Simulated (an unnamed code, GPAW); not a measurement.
CuAgI2 (P3m1):

```
CELL_PARAMETERS angstrom
4.25662 0.00000 0.00000
-2.12831 3.68634 0.00000
0.00000 0.00000 7.20960
ATOMIC_POSITIONS crystal
I 0.66667 0.33333 0.89511
I 0.33333 0.66667 0.35378
Ag 0.66667 0.33333 0.52033
Cu 0.33333 0.66667 0.00078
```

**Question.** How large are the leading components of χ(2) far below the gap, by density functional theory with LDA, without spin-orbit coupling?

**Answer.** By program:

```csv
component,"GPAW, LDA, without local fields, mesh 6×6×6 (pm/V)"
xxy,27.2
xxz,60.6
zxx,21.4
zzz,88.5
```

Sizes are given without sign. The space group P3m1 has no centre of inversion. Far below the gap xxz and zxx should agree (Kleinman symmetry); where they don't, the sum isn't converged. A semilocal gap that is too small makes χ(2) too large.

Cells made by substitution are models, which may or may not match a known phase.

Wall times in the study that this comes from, which may hold more runs than are used here (LDA, CuAgI2, 4 atoms), all on 1 thread of Arm Neoverse V2, shared host:

| program | run | k-mesh | cutoff | wall time |
| --- | --- | --- | --- | --- |
| unnamed code | cell relaxation | 6×6×3 | 420 eV | 45 s |

Each time is that of one step. Some steps read the files of earlier runs, which need not all be listed here.

[Logs are printed without paths, hosts, clocks, repeated set-up lines and the standing remarks that a program may print on its own settings, such as how far it seeks lower states.]
